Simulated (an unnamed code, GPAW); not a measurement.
# AgAs3 (model structure): optical spectrum from first principles, part 3 of 3

Aim: the dielectric function of AgAs3 (model structure), and the optical constants that follow from it. The cell was made here by substitution or stacking, whether or not such a phase is known. It was built so: All Au replaced by Ag and Sb replaced by As in the Im-3m structure of Sb3Au. The cell is first relaxed with the unnamed code.

GPAW 26.7.0; DFT, LDA, plane-wave PAW (GPAW data sets), scalar-relativistic, RPA, optical limit.

So far. Step 3 (Ground state): There are states at the Fermi level within the smearing, so the occupations stay smeared and the carriers get a Drude term.

**5. Dielectric function, RPA**

Local fields let the induced charge screen the field inside the cell, which as a rule lowers ε, most along directions where the density is uneven.

This step: DFT, LDA, plane-wave PAW (GPAW data sets), scalar-relativistic, RPA, optical limit (GPAW 26.7.0).

Input file df.py:

```python
from gpaw.response.df import DielectricFunction

df = DielectricFunction('full.gpw', frequencies={'type': 'nonlinear', 'domega0': 0.03, 'omega2': 8},
                        ecut=50,
                        eta=0.05,
                        nbands=52,
                        rate=0.2,
                        txt='df.txt')
for direction in ['x']:
    df.get_dielectric_function(xc='RPA', direction=direction, filename=f'df_{direction}.csv')
```

Command:

```bash
> OMP_NUM_THREADS=1 python df.py
```

Numbers of over 12 decimals in the logs are rounded to 6 here.

What it wrote:

```text
Using integrator: PointIntegrator
NonLinearFrequencyDescriptor(from 0.000 to 89.005 eV, 530 points)
Nonperiodic BCs:  [False False False]
Using integrator: PointIntegrator
NonLinearFrequencyDescriptor(from 0.000 to 89.005 eV, 530 points)
Nonperiodic BCs:  [False False False]
Using integrator: PointIntegrator

Calculating chi0 body with:
    Ground state adapter containing:
    Number of spins: 1
    Number of kpoints: 1728
    Number of irreducible kpoints: 72
    Number of completely occupied states: 12
    Number of partially occupied states: 18

    Linear response parametrization:
    q_c: [0.0, 0.0, 0.0]
    Number of frequency points: 530
    Planewave cutoff: 50.0
    Number of bands: 52
    Number of planewaves: 55
    Broadening (eta): 0.05

Integrating chi0 body.

Symmetries of q_c:
    Direct symmetries (Uq -> q): 48
    Indirect symmetries (TUq -> q): 0
In total 48 allowed symmetries.

72 groups of equivalent kpoints. 95.833333% reduction.

Integral kind: spectral function

Calculating chi0 optical extensions with:
    Ground state adapter containing:
    Number of spins: 1
    Number of kpoints: 1728
    Number of irreducible kpoints: 72
    Number of completely occupied states: 12
    Number of partially occupied states: 18

    Linear response parametrization:
    Number of frequency points: 530
    Planewave cutoff: 50.0
    Number of bands: 52
    Number of planewaves: 55
    Broadening (eta): 0.05
Integrating chi0 head and wings.

Symmetries of q_c:
    Direct symmetries (Uq -> q): 48
    Indirect symmetries (TUq -> q): 0
In total 48 allowed symmetries.

72 groups of equivalent kpoints. 95.833333% reduction.

Integral kind: spectral function wings

Calculating drude chi0 with:
    Number of frequency points:530
    Plasma frequency decay rate: 0.2 eV

    Ground state adapter containing:
    Number of spins: 1
    Number of kpoints: 1728
    Number of irreducible kpoints: 72
    Number of completely occupied states: 12
    Number of partially occupied states: 18

Symmetries of q_c:
    Direct symmetries (Uq -> q): 48
    Indirect symmetries (TUq -> q): 0
In total 48 allowed symmetries.

72 groups of equivalent kpoints. 95.833333% reduction.

Integral kind: intraband
Plasma frequency:
[[9.77-0.j 0.  -0.j 0.  +0.j]
 [0.  +0.j 9.77-0.j 0.  +0.j]
 [0.  +0.j 0.  -0.j 9.77-0.j]]
```

Numbers from this step:

| Quantity | Value |
| --- | --- |
| centre of weight of the strongest loss peak in the window | 20.26 eV |

The Im ε, E ∥ x has structure finer than the step of the table below, so its rows give means over 0.5 eV, whole bins alone (the curve runs from 0.619 to 25.0 eV). Peaks (eV: height): 1.28: 58.5, 1.49: 54.2.

Sum at mesh points, not converged in k. The Im ε, E ∥ x by photon energy; means over each step:

```
photon energy (eV)  Im ε, E ∥ x
               1.0         87.7
               1.5         47.4
               2.0         14.4
               2.5         7.76
               3.0         8.04
               3.5         8.10
               4.0         5.41
               4.5         4.27
               5.0         3.19
               5.5         4.22
               6.0         3.83
               6.5         3.24
               7.0         3.51
               7.5         2.87
               8.0         2.66
               8.5         2.51
               9.0         2.43
               9.5         2.14
              10.0         1.75
              10.5         1.68
              11.0         1.45
              11.5         1.46
              12.0         1.43
              12.5         1.45
              13.0         1.29
              13.5         1.12
              14.0        0.813
              14.5        0.812
              15.0        0.737
              15.5        0.614
              16.0        0.565
              16.5        0.515
              17.0        0.492
              17.5        0.446
              18.0        0.426
              18.5        0.412
              19.0        0.365
              19.5        0.370
              20.0        0.395
              20.5        0.337
              21.0        0.314
              21.5        0.294
              22.0        0.261
              22.5        0.266
              23.0        0.240
              23.5        0.231
              24.0        0.227
              24.5        0.224
```

Values under 1 per cm are given as 1; sum at mesh points, not converged in k. Absorption coefficient, E ∥ x against photon energy:

photon energy (eV), log10 absorption coefficient, E ∥ x (1/cm) and a bar from the least value:
```
    1.010        6.1 #######################
    1.486        6.1 ########################
    1.985        6.1 ##########################
    2.508        6.1 ########################
    3.018        6.1 ######################
    3.510        6.1 ###########################
    3.980        6.1 ##########################
    4.516        6.1 #######################
    4.981        6.1 #####################
    5.515        6.1 ##########################
    6.021        6.1 ########################
    6.494        6.1 #######################
    6.985        6.1 ##########################
    7.496        6.2 ###########################
    8.026        6.1 #########################
    8.516        6.1 ##########################
    9.023        6.2 ###########################
    9.483        6.2 ###########################
   10.026        6.2 ############################
   10.519        6.2 ############################
   11.029        6.2 ############################
   11.479        6.1 ##########################
   12.023        6.1 ##########################
   12.504        6.2 ###########################
   13.000        6.2 #############################
   13.512        6.2 ##############################
   14.040        6.1 ###########################
   14.493        6.1 ###########################
   14.960        6.1 ##########################
   15.536        6.1 #########################
   16.031        6.1 ########################
   16.541        6.1 ######################
   16.959        6.0 #####################
   17.496        6.0 ####################
   18.049        6.0 ##################
   18.504        6.0 #################
   18.969        5.9 ##############
   19.447        5.9 #############
   20.061        5.9 ################
   20.438        5.9 ############
   20.953        5.8 ##########
   21.482        5.8 #########
   22.024        5.8 #####
   22.440        5.7 ####
   23.009        5.7 #
   23.446        5.7 ##
   24.042        5.7 
   24.500        5.7
```

The reflectivity at normal incidence, E ∥ x has structure finer than the step of the table below, so its rows give means over 1 eV, whole bins alone (the curve runs from 0.619 to 25.0 eV). Peaks (eV: height): 1.8: 92.5, 3.6: 81.3, 4.2: 82.8, 4.8: 79.2, 5.6: 65.8, 6.3: 61.0, 9.8: 51.0.

Sum at mesh points, not converged in k. Reflectivity at normal incidence, E ∥ x against photon energy; means over each step:

```
photon energy (eV)  reflectivity at normal incidence, E ∥ x (%)
                 2                                         90.2
                 3                                         78.9
                 4                                         76.2
                 5                                         63.8
                 6                                         56.3
                 7                                         49.6
                 8                                         48.1
                 9                                         45.2
                10                                         46.0
                11                                         42.4
                12                                         37.1
                13                                         39.8
                14                                         44.6
                15                                         41.6
                16                                         39.2
                17                                         33.8
                18                                         28.5
                19                                         23.5
                20                                         18.5
                21                                         16.3
                22                                         12.8
                23                                         9.90
                24                                         7.46
```

The Im ε, E ∥ x has structure finer than the step of the table below, so its rows give means over 0.5 eV, whole bins alone (the curve runs from 0.619 to 25.0 eV). Peaks (eV: height): without local fields 1.28: 59.3, 1.49: 55.3; with local fields 1.28: 58.5, 1.49: 54.2.

Sum at mesh points, not converged in k. Table of Im ε, E ∥ x by photon energy; means over each step:

```
photon energy (eV)  without local fields  with local fields
               1.0                  88.2               87.7
               1.5                  47.8               47.4
               2.0                  14.5               14.4
               2.5                  7.96               7.76
               3.0                  8.39               8.04
               3.5                  8.20               8.10
               4.0                  5.37               5.41
               4.5                  4.21               4.27
               5.0                  3.23               3.19
               5.5                  4.45               4.22
               6.0                  4.09               3.83
               6.5                  3.63               3.24
               7.0                  4.05               3.51
               7.5                  3.35               2.87
               8.0                  3.23               2.66
               8.5                  3.12               2.51
               9.0                  2.86               2.43
               9.5                  2.40               2.14
              10.0                  1.99               1.75
              10.5                  1.93               1.68
              11.0                  1.70               1.45
              11.5                  1.83               1.46
              12.0                  1.73               1.43
              12.5                  1.55               1.45
              13.0                  1.22               1.29
              13.5                 0.944               1.12
              14.0                 0.727              0.813
              14.5                 0.696              0.812
              15.0                 0.572              0.737
              15.5                 0.493              0.614
              16.0                 0.507              0.565
              16.5                 0.484              0.515
              17.0                 0.455              0.492
              17.5                 0.462              0.446
              18.0                 0.433              0.426
              18.5                 0.424              0.412
              19.0                 0.367              0.365
              19.5                 0.338              0.370
              20.0                 0.324              0.395
              20.5                 0.279              0.337
              21.0                 0.249              0.314
              21.5                 0.243              0.294
              22.0                 0.221              0.261
              22.5                 0.221              0.266
              23.0                 0.200              0.240
              23.5                 0.189              0.231
              24.0                 0.190              0.227
              24.5                 0.189              0.224
```

Sum at mesh points, not converged in k. Table of loss function −Im 1/ε at q → 0, E ∥ x by energy loss; read off at these points:

energy loss (eV), loss function −Im 1/ε at q → 0, E ∥ x and a bar:
```
     1.00       0.00 
     1.50       0.01 
     2.00       0.01 
     2.50       0.01 
     3.00       0.03 
     3.50       0.03 
     4.00       0.04 
     4.50       0.08 #
     5.00       0.11 #
     5.50       0.10 #
     6.00       0.14 #
     6.50       0.19 ##
     7.00       0.17 ##
     7.50       0.18 ##
     8.00       0.22 ##
     8.50       0.27 ###
     9.00       0.26 ###
     9.50       0.29 ###
    10.00       0.30 ###
    10.50       0.33 ###
    11.00       0.37 ####
    11.50       0.46 #####
    12.00       0.50 #####
    12.50       0.49 #####
    13.00       0.45 #####
    13.50       0.43 #####
    14.00       0.62 #######
    14.50       0.69 #######
    15.00       0.78 ########
    15.50       0.91 ##########
    16.00       1.11 ############
    16.50       1.39 ###############
    17.00       1.58 #################
    17.50       1.83 ###################
    18.00       2.11 ######################
    18.50       2.32 #########################
    19.00       2.82 ##############################
    19.50       2.61 ############################
    20.00       2.30 ########################
    20.50       2.78 ##############################
    20.57       2.82 ##############################
    21.00       2.69 #############################
    21.50       2.69 #############################
    22.00       2.39 #########################
    22.50       2.01 #####################
    22.72       2.29 ########################
    23.00       1.76 ###################
    23.50       1.69 ##################
    24.00       1.43 ###############
    24.50       1.30 ##############
```

Optical constants at common wavelengths, from n + ik = √ε:

```csv
wavelength (nm),n,k,R (%),1/α
1550,4.73,14.512,92.2,8.5 nm
1064,2.49,9.758,90.7,8.7 nm
800,2.75,8.567,87.4,7.4 nm
633,1.05,6.850,91.8,7.4 nm
532,0.87,5.477,89.6,7.7 nm
365,1.46,3.988,73.4,7.3 nm
248,0.87,2.274,59.8,8.7 nm
```

In reflection the computed colour is near white: x = 0.318, y = 0.338, luminous reflectivity 90 %.

**6. What came out**

| Item | Value |
| --- | --- |
| centre of weight of the strongest loss peak in the window, first axis | 20.3 eV |

In words: At this level (LDA, RPA) AgAs3 is a metal. The mesh is too coarse to trust the carriers' weight, the reflectivity or the colour to better than tens of per cent. The cell shrank by 14.6 % in volume. In reflection the computed colour is near white: x = 0.318, y = 0.338, luminous reflectivity 90 %. The carriers' damping of 0.2 eV is typed, not computed; it shapes the response at the lowest energies. In this version of GPAW the matrix elements of the optical limit are incomplete, which can lower ε − 1 by up to a tenth where first-row anions or d states rule, and shift it by more in d metals. GPAW's carrier term has the form −ωp²/(ω + i·rate)², which damps like twice the rate and fails at low energy, so the curves leave the lowest energies out. The sum runs over mesh points 0.14 Å⁻¹ apart with no interpolation, so peaks are partly noise of the mesh, and the Drude plasma energy, a sum over the Fermi surface, isn't converged.

[Machine, clock and banner lines and Python warnings are left out of the logs.]

[Logs are printed without paths, hosts, clocks, repeated set-up lines and the standing remarks that a program may print on its own settings, such as how far it seeks lower states.]

[Hosts, paths, dates, database ids (printed as entryN), source tags and the programs' standing remarks are cut or masked in the printed files.]
